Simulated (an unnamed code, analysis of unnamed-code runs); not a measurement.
# SiO2 (P3_121): the host for defect calculations

Before any defect goes in: SiO2 (P3_121) at rest, and how it screens a charge.

Method: plane-wave PAW DFT, PBEsol; relaxation of the host's cell and atoms, in the first sound run; inputs show where later runs differ, in the unnamed code.

## Step 1: Starting point

It takes space group P3_121 (No. 152, trigonal). Conventional cell: a = 4.951 Å, b = 4.951 Å, c = 5.443 Å, α = 90.00°, β = 90.00°, γ = 120.00°. Nearest to Si lie 4 O at 1.62 Å. Nearest to O lie 2 Si at 1.62 Å. Farther neighbours and most contacts between anions are not listed.

## Step 2: Host cell relaxation

Lattice and positions are set free, within the symmetry that the program keeps.

Contents of cell/input.yaml:

```yaml
crystal:
  lattice:
    - [4.9508194, 0.0, 0.0]
    - [-2.4754097, 4.2875354, 0.0]
    - [0.0, 0.0, 5.4429398]
  atoms:
    - { symbol: Si, position: [0.4707135, 0.0, 0.33333333] }
    - { symbol: Si, position: [0.0, 0.4707135, 0.66666667] }
    - { symbol: Si, position: [0.5292865, 0.5292865, 0.0] }
    - { symbol: O, position: [0.4126695, 0.2664252, 0.2141206] }
    - { symbol: O, position: [0.7335748, 0.1462443, 0.54745393] }
    - { symbol: O, position: [0.8537557, 0.5873305, 0.88078727] }
    - { symbol: O, position: [0.2664252, 0.4126695, 0.7858794] }
    - { symbol: O, position: [0.1462443, 0.7335748, 0.45254607] }
    - { symbol: O, position: [0.5873305, 0.8537557, 0.11921273] }
basis:
  ecutwfc: 420
  xc_grid: 2
hamiltonian:
  xc: pbesol
kpoints:
  mp_grid: { grid: [7, 7, 5] }
scf:
  occupations: { method: fixed }
  max_iter: 100
relax:
  f_tol: 0.005
  max_steps: 60
  cell: {}
output:
  forces: true
  stress: true
checkpoint:
  write: "../cell.run"
  compress: false
  write_wavefunctions: false
  write_every: 100000
```

Run with:

```console
$ dft run input.yaml --threads 4 --pin off --max-ram 7536MiB --backend cpu --events-out ev --progress --plain --runs-dir out
```

Numbers of over 12 decimals in the logs are rounded to 6 here.

The log of the run:

```text
[... repeated set-up lines and file paths are left out, and long positions are rounded to six places ...]
Engine: dft, x86_64-unknown-linux-gnu
Pseudopotentials: kind: paw
Pseudopotential: Si, paw, valence charge 4, recommended cutoff 420 eV (normal), Si.paw
Pseudopotential: O, paw, valence charge 6, recommended cutoff 420 eV (normal), O.paw
Functional definition: PBEsol
  exchange = pbesol_x
  correlation = pbesol_c
Crystal: 9 atoms, lattice volume = 115.536 Å³
Basis set: ecut = 420 eV, 2221 PW (Γ), exchange–correlation on 72×72×80 points (8 copies of the dense FFT grid, shifted against one another)
Bands: 33, of which v1, the nominal top of the filled ones, is band 24 counted from 1 (23 counted from 0)
Symmetry: 6 space group operations
Space group: P3121 (ITA 152), of the structure as read, at distance tolerance 4.9e-5 Å
k-points: 32 of 245 (time reversal used)
Non-local potential: Si, projectors of the file, l = 0: 2, l = 1: 2, l = 2: 2
Non-local potential: O, projectors of the file, l = 0: 2, l = 1: 2, l = 2: 1
PAW form: soft (Blöchl's): semilocal exchange-correlation on the pseudo side does not see the compensation charge
PAW frozen core: Si, regenerated for the run's functional, and the local potential with it (the file was generated under x = pbe(κ = 0.804, μ = 0.219515), c = pbe(β = 0.066725))
PAW frozen core: O, regenerated for the run's functional, and the local potential with it (the file was generated under x = pbe(κ = 0.804, μ = 0.219515), c = pbe(β = 0.066725))
PAW one-centre angular grid: Si, 110 points (default); XC on 64 Gauss nodes
PAW one-centre angular grid: O, 110 points (default); XC on 64 Gauss nodes
Initial density: superposition of atomic densities (neutral atoms: chi_scale 0, normalization atom), corrected by the library's trained network
Initial wavefunctions: pseudopotential atomic-orbital guess
Functional: x = pbesol(κ = 0.804, μ = 0.123457), c = pbesol(β = 0.046)
SCF iter   1: F=—  HF=-5239.878557 eV  |F-HF|=—  |Δ(HF+E_count)|=         —  Δρ=1.22e-2  dr2=1.31e-1  ethr=1.77e-3  ⟨swp⟩=5.0  Hψ=4824  notcnv=0  defer=200
preconditioner: auto → Resta (q_TF=auto, 2.357 Å⁻¹)  ε∞=3.1  [insulator: Δε(μ)=5.613 eV  Ē_g=16.604 eV  n_scr=22 (ndim 8)  ℏωp=23.9 eV  f_vac=0.118  ε∞_Penn≈3.1]
SCF iter   2: F=—  HF=-5239.841226 eV  |F-HF|=—  |Δ(HF+E_count)|=   3.73e-2  Δρ=1.69e-3  dr2=1.23e-3  ethr=2.73e-4  ⟨swp⟩=2.0  Hψ=1882  notcnv=0  defer=223
SCF iter   3: F=—  HF=-5239.841562 eV  |F-HF|=—  |Δ(HF+E_count)|=   3.35e-4  Δρ=7.60e-4  dr2=4.44e-4  ethr=2.57e-6  ⟨swp⟩=2.0  Hψ=1621  notcnv=0  defer=191
automatic band count: iteration 3 solves 32 bands in place of 33: the levels show a gap, and the empty bands left out lie too high to hold charge; the band table lists the bands solved (type scf.n_extra_bands for more)
SCF iter   4: F=—  HF=-5239.841809 eV  |F-HF|=—  |Δ(HF+E_count)|=   2.47e-4  Δρ=1.48e-4  dr2=2.59e-5  ethr=9.26e-7  ⟨swp⟩=2.0  Hψ=1427  notcnv=0  defer=191
SCF iter   5: F=—  HF=-5239.841835 eV  |F-HF|=—  |Δ(HF+E_count)|=   2.63e-5  Δρ=2.22e-5  dr2=8.70e-7  ethr=5.39e-8  ⟨swp⟩=2.7  Hψ=1892  notcnv=0  defer=137
SCF iter   6: F=-5239.841837 eV  HF=-5239.841837 eV  |F-HF|=5.18e-8  |Δ(HF+E_count)|=   2.32e-6  Δρ=3.66e-6  dr2=1.54e-8  ethr=2.08e-10  ⟨swp⟩=5.0  Hψ=3867  notcnv=0
SCF 1 converged in 6 iterations: F = -5239.841837 eV  dr2 = 1.54e-8
  greatest PAW one-centre occupation: 0.861 electrons in one spin orbital (limit 2), on the O atom at site 5 (counted from 0), in its partial waves of l = 0
relax step   1: F+E_penalty+E_count = -5239.84183742 eV  Δ(F+E_penalty+E_count) = +0.000e0 eV  max|allowed force component| = 3.527e-3 eV/Å  Δτ_max = 0.0000 Å  P = -0.006 GPa  Ω = 115.536 Å³  (6 SCF iters, dr2 threshold 1.00e-7 eV, accepted)
Initial density: handed on by an earlier stage of this run
Initial wavefunctions: pseudopotential atomic-orbital guess (no wavefunctions were taken with the density)
iter 1 solved again at ethr=3.91e-8 eV; its pass at ethr=3.10e-3 eV (dr2=1.87e-5 eV) is discarded
SCF iter   1: F=—  HF=-5239.841841 eV  |F-HF|=—  |Δ(HF+E_count)|=         —  Δρ=3.52e-6  dr2=1.54e-8  ethr=3.91e-8  ⟨swp⟩=3.2  Hψ=7716  notcnv=0  defer=223
SCF iter   2: F=—  HF=-5239.841837 eV  |F-HF|=—  |Δ(HF+E_count)|=   3.71e-6  Δρ=2.35e-6  dr2=7.14e-9  ethr=3.20e-11  ⟨swp⟩=2.9  Hψ=2005  notcnv=0  defer=212
SCF iter   3: F=—  HF=-5239.841837 eV  |F-HF|=—  |Δ(HF+E_count)|=   2.88e-8  Δρ=9.14e-7  dr2=5.70e-10  ethr=1.49e-11  ⟨swp⟩=2.0  Hψ=1731  notcnv=0  defer=212
SCF iter   4: F=-5239.841837 eV  HF=-5239.841837 eV  |F-HF|=7.37e-11  |Δ(HF+E_count)|=  2.09e-10  Δρ=3.82e-7  dr2=8.21e-11  ethr=1.00e-12  ⟨swp⟩=3.0  Hψ=4256  notcnv=0
SCF 2 converged in 4 iterations: F = -5239.841837 eV  dr2 = 8.21e-11
relax step   2: F+E_penalty+E_count = -5239.84183743 eV  Δ(F+E_penalty+E_count) = -7.734e-9 eV  max|allowed force component| = 3.526e-3 eV/Å  Δτ_max = 0.0000 Å  P = -0.006 GPa  Ω = 115.536 Å³  stress off target by 1.76e-2 GPa  SCF on the basis re-selected at this cell (its energy is not comparable with the rows above)  (4 SCF iters)
basis re-selected at this cell: Δ(F+E_penalty+E_count) = -7.734e-9 eV, ΔP = -0.000 GPa vs the last step (what re-selecting the basis moved, of the pressure what is left beyond the Pulay correction that the steps carried, after the strain that the cell walked [...]
SCF converged after 4 iterations
Free energy (F): -5239.841837 eV
Harris-Foulkes:  -5239.841837 eV  (|F-HF|=7.37e-11)
Internal energy: -5239.841837 eV  (E = F + TS)
E sigma→0 (E₀):  -5239.841837 eV
Fermi energy:    2.255769 eV
--- Per-component energies (eV) ---
  E_band       = -216.215680
  E_kinetic    = 1202.271175
  E_local      = -2964.167204  (includes V_loc(G=0)·N_el)
  E_nonlocal   = 362.859956
  E_hartree    = 1059.021769
  E_xc         = -604.438242
  E_vxc        = -705.738654  (∫ρ·V_xc dr)
  E_paw        = -2417.629205  (= ΣΔE_a)
  E_vpaw       = -229.500314  (= ΣTr[D̂ρ^β])
  E_aug_tail   = 0.015600  (compensation charges beyond the density's cutoff)
  E_ewald      = -1878.082096
  E_core_change = 0.306409  (= ΣΔE_core)
  E_smearing   = -0.000000  (= −TS)
  E_closure    = -0.000000  (closes the sum)
  Σ components = -5239.841837   (vs F -5239.841837, Δ=0.00e0)
--- Forces (eV/Å), atoms counted from 1 ---
  atom   1  Si    -0.00192672    -0.00000000     0.00000000
  atom   2  Si     0.00096336    -0.00166859    -0.00000000
  atom   3  Si     0.00096336     0.00166859     0.00000000
  atom   4  O     -0.00253431     0.00218680    -0.00352562
  atom   5  O     -0.00062667    -0.00328818    -0.00352562
  atom   6  O      0.00316098     0.00110138    -0.00352562
  atom   7  O      0.00316098    -0.00110138     0.00352562
  atom   8  O     -0.00253431    -0.00218680     0.00352562
  atom   9  O     -0.00062667     0.00328818     0.00352562
  max |Σ_I F_I| component: 5.45e-17 eV/Å
--- Stress (GPa, compression-positive) ---
        0.000500       0.000000      -0.000000
        0.000000       0.000500       0.000000
       -0.000000       0.000000      -0.017590
  P = ⅓ Tr σ = -0.0055 GPa (-0.055 kbar)
--- Relaxed structure (1 steps of the walk, 1 accepted, 1 SCFs on fresh bases) ---
  F+E_penalty+E_count = -5239.84183743 eV   max|allowed force component| = 3.526e-3 eV/Å   (the final SCF, on the basis selected at the relaxed cell)
  cell:  # Å, volume = 115.5363 Å³
    - [4.950819, 0.0, 0.0]
    - [-2.475410, 4.287535, 0.0]
    - [0.0, 0.0, 5.4429398]
  atoms:
    - { symbol: Si, position: [0.470714, 0.0, 0.333333] }
    - { symbol: Si, position: [-2.7755575615628914e-17, 0.4707135, 0.666667] }
    - { symbol: Si, position: [0.5292865, 0.529287, 0.0] }
    - { symbol: O, position: [0.412670, 0.266425, 0.214121] }
    - { symbol: O, position: [0.7335748, 0.1462443, 0.547454] }
    - { symbol: O, position: [0.853756, 0.5873305, 0.880787] }
    - { symbol: O, position: [0.266425, 0.4126695, 0.7858794] }
    - { symbol: O, position: [0.146244, 0.733575, 0.452546] }
    - { symbol: O, position: [0.5873305, 0.853756, 0.119213] }
```

Wall time 4.3 s (4 threads of Intel Xeon Platinum 8488C (Sapphire Rapids), shared host); peak memory 0.47 GiB.

Little changed from the start: no atom moved by 0.005 Å and no cell edge by 0.1 %.

Numbers from this step:

* pressure: -0.005530 GPa

## Step 3: Dielectric tensors of the host

The response to a uniform electric field gives the electronic dielectric tensor.

This step: plane-wave PAW DFPT, PBEsol; dielectric tensors, Born charges and zone-centre modes of the host (unnamed code).

Contents of eps/input.yaml:

```yaml
crystal:
  lattice:
    - [4.9508194174, 0.0, 0.0]
    - [-2.4754097087, 4.287535385, 0.0]
    - [0.0, 0.0, 5.4429398]
  atoms:
    - { symbol: Si, position: [0.4707135, 0.0, 0.3333333333] }
    - { symbol: Si, position: [0.0, 0.4707135, 0.6666666667] }
    - { symbol: Si, position: [0.5292865, 0.5292865, 0.0] }
    - { symbol: O, position: [0.4126695, 0.2664252, 0.2141206] }
    - { symbol: O, position: [0.7335748, 0.1462443, 0.5474539333] }
    - { symbol: O, position: [0.8537557, 0.5873305, 0.8807872667] }
    - { symbol: O, position: [0.2664252, 0.4126695, 0.7858794] }
    - { symbol: O, position: [0.1462443, 0.7335748, 0.4525460667] }
    - { symbol: O, position: [0.5873305, 0.8537557, 0.1192127333] }
basis:
  ecutwfc: 420
hamiltonian:
  xc: pbesol
kpoints:
  mp_grid: { grid: [6, 6, 5] }
scf:
  occupations: { method: fixed }
  max_iter: 100
phonons:
  method: dfpt
  dielectric: true
  rigid_motions: translations
```

The log of the run:

```text
[...]
Crystal: 9 atoms, lattice volume = 115.536 Å³
Basis set: ecut = 420 eV, 2221 PW (Γ), exchange–correlation on 72×72×96 points (8 copies of the dense FFT grid, shifted against one another)
Bands: 33, of which v1, the nominal top of the filled ones, is band 24 counted from 1 (23 counted from 0)
Symmetry: 6 space group operations
k-points: 92 of 180 (irreducible under 1 space group operation, time reversal used)
[...]
SCF iter   1: F=—  HF=-5239.878420 eV  |F-HF|=—  |Δ(HF+E_count)|=         —  Δρ=1.22e-2  dr2=1.31e-1  ethr=1.77e-3  ⟨swp⟩=5.0  Hψ=13827  notcnv=0  defer=589
[...]
SCF iter   8: F=-5239.841712 eV  HF=-5239.841712 eV  |F-HF|=4.73e-11  |Δ(HF+E_count)|=   3.49e-9  Δρ=1.40e-7  dr2=1.82e-11  ethr=1.00e-12  ⟨swp⟩=16.6  Hψ=22004  notcnv=0
SCF 1 converged in 8 iterations: F = -5239.841712 eV  dr2 = 1.82e-11
[...]
NSCF: frozen V_eff on 5 k-points
DFPT response loops at Γ: preconditioner auto → none (the input reference at scf.mixing.eps_inf says where Resta's filter doesn't serve); β = 0.50; Broyden in place of MSR1
SCF converged after 8 iterations
Free energy (F): -5239.841712 eV
[...]
Internal energy: -5239.841712 eV  (E = F + TS)
E sigma→0 (E₀):  -5239.841712 eV
Fermi energy:    2.263276 eV
[...]
--- Band table (eV; the first three rows and the last of 92) ---
[...]
[... further k-points left out ...]
--- Phonons (Γ-DFPT): 6 representative perturbations + reference, on 92 of 180 k-points (Σ response iterations 24) ---
  k mesh reduced under 1 symmetry operation, with k and −k counted as one. Each operation leaves every solved perturbation unchanged. A smaller set is not considered because the run solves the response to a homogeneous field
  ASR residual: 6.110e-5 → 0.000e0 eV/Å²; symmetrization residual: 1.729e-5 eV/Å²
  ASR residual per site (eV/Å²): 2.14e-5 1.87e-5 1.87e-5 4.96e-5 5.48e-5 6.11e-5 6.11e-5 4.96e-5 5.48e-5
  Γ frequencies (cm⁻¹): 0.00 0.00 0.00 120.04 120.04 194.78 248.16 248.16 335.53 340.96 370.79 370.79 420.71 420.71 440.29 464.87 673.80 673.80 756.02 774.75 774.75 1044.00 1044.00 1051.36 1060.81 1134.35 1134.35
  ε∞ (high-frequency dielectric tensor):
        2.483865    -0.000000     0.000000
       -0.000000     2.483865     0.000000
        0.000000     0.000000     2.516414
  ε⁰ (static dielectric tensor: ions relaxed, cell fixed):
        4.619837    -0.000000     0.000000
       -0.000000     4.619837     0.000000
        0.000000     0.000000     4.841573
  ε⁰ − ε∞ (ionic part):
        2.135973    -0.000000     0.000000
       -0.000000     2.135973     0.000000
        0.000000     0.000000     2.325159
  softest optical mode at Γ: 120.04 cm⁻¹; the repairs (sum rule, projections) moved no ω² at Γ by more than (3.08 cm⁻¹)²
  Born effective charges Z* (e; rows j = field, columns β = displacement):
    site 0:
         2.99090   -0.00000    0.00000
         0.00000    3.67082    0.30930
         0.00000   -0.26581    3.44874
    site 1:
         3.50084    0.29441   -0.26786
         0.29441    3.16088   -0.15465
         0.23020    0.13291    3.44874
    site 2:
         3.50084   -0.29441    0.26786
        -0.29441    3.16088   -0.15465
        -0.23020    0.13291    3.44874
    site 3:
        -1.30882    0.53392   -0.35239
         0.48251   -2.02204    0.73972
        -0.29285    0.77889   -1.72437
    site 4:
        -1.40361   -0.53724   -0.46442
        -0.58865   -1.92725   -0.67504
        -0.52811   -0.64307   -1.72437
    site 5:
        -2.28387    0.08043    0.81681
         0.02902   -1.04700   -0.06468
         0.82097   -0.13583   -1.72437
    site 6:
        -2.28387   -0.08043   -0.81681
        -0.02902   -1.04700   -0.06468
        -0.82097   -0.13583   -1.72437
    site 7:
        -1.30882   -0.53392    0.35239
        -0.48251   -2.02204    0.73972
         0.29285    0.77889   -1.72437
    site 8:
        -1.40361    0.53724    0.46442
         0.58865   -1.92725   -0.67504
         0.52811   -0.64307   -1.72437
  Z* charge neutrality: 9.871e-6 e pre-enforcement
  k-mesh period / interband length: 27.2 Å / 0.98 Å = 27.66 at k = (0.0000, 0.0000, 0.0000), direct gap 6.033 eV — 14 or more, which is no proof of convergence
  optical modes at Γ without the LO–TO term, one row a degenerate level:
      ω (cm⁻¹)  modes    IR ((D/Å)²/amu)
        120.04      2             0.0008
        194.78      1             0.0000
        248.16      2             0.3917
        335.53      1             0.0000
[...]
optical modes at Γ + LO–TO along q̂ = [1.0000, 0.0000, 0.0000]:
      ω (cm⁻¹)  modes    IR ((D/Å)²/amu)
[...]
optical modes at Γ + LO–TO along q̂ = [0.0000, 1.0000, 0.0000]:
      ω (cm⁻¹)  modes    IR ((D/Å)²/amu)
[...]
optical modes at Γ + LO–TO along q̂ = [0.0000, 0.0000, 1.0000]:
      ω (cm⁻¹)  modes    IR ((D/Å)²/amu)
[...]
363.36      1             0.9369
        370.79      2             5.7387
        420.71      2            16.0692
        440.29      1             0.0000
        516.84      1             5.1188
        673.80      2             1.1848
        767.44      1             1.6656
        774.75      2             6.7538
       1044.00      2            84.7950
       1060.81      1             0.0000
       1134.35      2             1.0405
       1212.50      1            53.4815
```

Elapsed: 66 s, on 4 threads; peak memory 1.6 GiB; 4.1 min of CPU time.

Electronic dielectric tensor:

```
2.48 0.00 0.00
0.00 2.48 0.00
0.00 0.00 2.52
```

Static dielectric tensor:

```
4.62 0.00 0.00
0.00 4.62 0.00
0.00 0.00 4.84
```

The principal values of the electronic dielectric tensor are 2.48, 2.48 and 2.52. The principal values of the static dielectric tensor are 4.62, 4.62 and 4.84.

(Continued in part 2 of 3.)

[Logs are printed without paths, hosts, clocks, repeated set-up lines and the standing remarks that a program may print on its own settings, such as how far it seeks lower states.]

[Hosts, paths, dates, database ids (printed as entryN), source tags and the programs' standing remarks are cut or masked in the printed files.]

[Runs of the host that timed out are not shown.]

[For some hosts the program warned that the k-mesh of the response run may be too coarse for force constants and the static dielectric constant; such warnings are not always shown.]
